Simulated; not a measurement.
Computed results, one entry a study.

```
! title: PbS (Galena, Fm-3m): phonons and vibrational spectra
! method: DFT LDA, scalar-relativistic, plane waves, PAW
! program: unnamed code
! settings of one run: cutoff 420 eV, 12×12×12 k-mesh, 4×4×4 q-mesh, Gaussian occupations, smearing width 0.01 eV
! cost: 4 runs, 17 min in all on 4 threads of Arm Neoverse N1, shared host (the runs of this entry)
! notes: The database entry behind the starting cell differs from later determinations by our own check (about 0.1 % short). The program’s warnings: eigensolver not converged. Spin-orbit coupling is left out, which can matter for the heavy elements here. A phonon run warned that its eigensolver left some bands unconverged in a pass. These are harmonic frequencies at zero temperature: anharmonic shifts, linewidths and thermal expansion are left out.
! space group after relaxation (within 0.01 Å): Fm-3m
! volume per atom: 25.0 Å³
! gap on the k-mesh: 0.0643 eV
! highest optical mode at the zone centre (no LO-TO term): 58.9 cm⁻¹
! lowest optical zone-centre mode: 58.9 cm⁻¹
! lowest mode on the q mesh (acoustic modes at Γ apart): 33.6 cm⁻¹
! highest frequency on the path or at a solved wavevector: 244 cm⁻¹
! zero-point energy per atom: 21.9 meV
! heat capacity at 300 K: 24.1 J/(mol atoms K)
! vibrational entropy at 300 K: 44.0 J/(mol atoms K)
! Debye temperature (second moment): 249 K
! imaginary modes on the 4×4×4 q mesh: none
CELL_PARAMETERS angstrom
0.00000 2.92306 2.92306
2.92306 0.00000 2.92306
2.92306 2.92306 0.00000
ATOMIC_POSITIONS crystal
Pb 0.00000 0.00000 0.00000
S 0.50000 0.50000 0.50000
```

[Logs are printed without paths, hosts, clocks, repeated set-up lines and the standing remarks that a program may print on its own settings, such as how far it seeks lower states.]

[Hosts, paths, dates, database ids (printed as entryN), source tags and the programs' standing remarks are cut or masked in the printed files.]
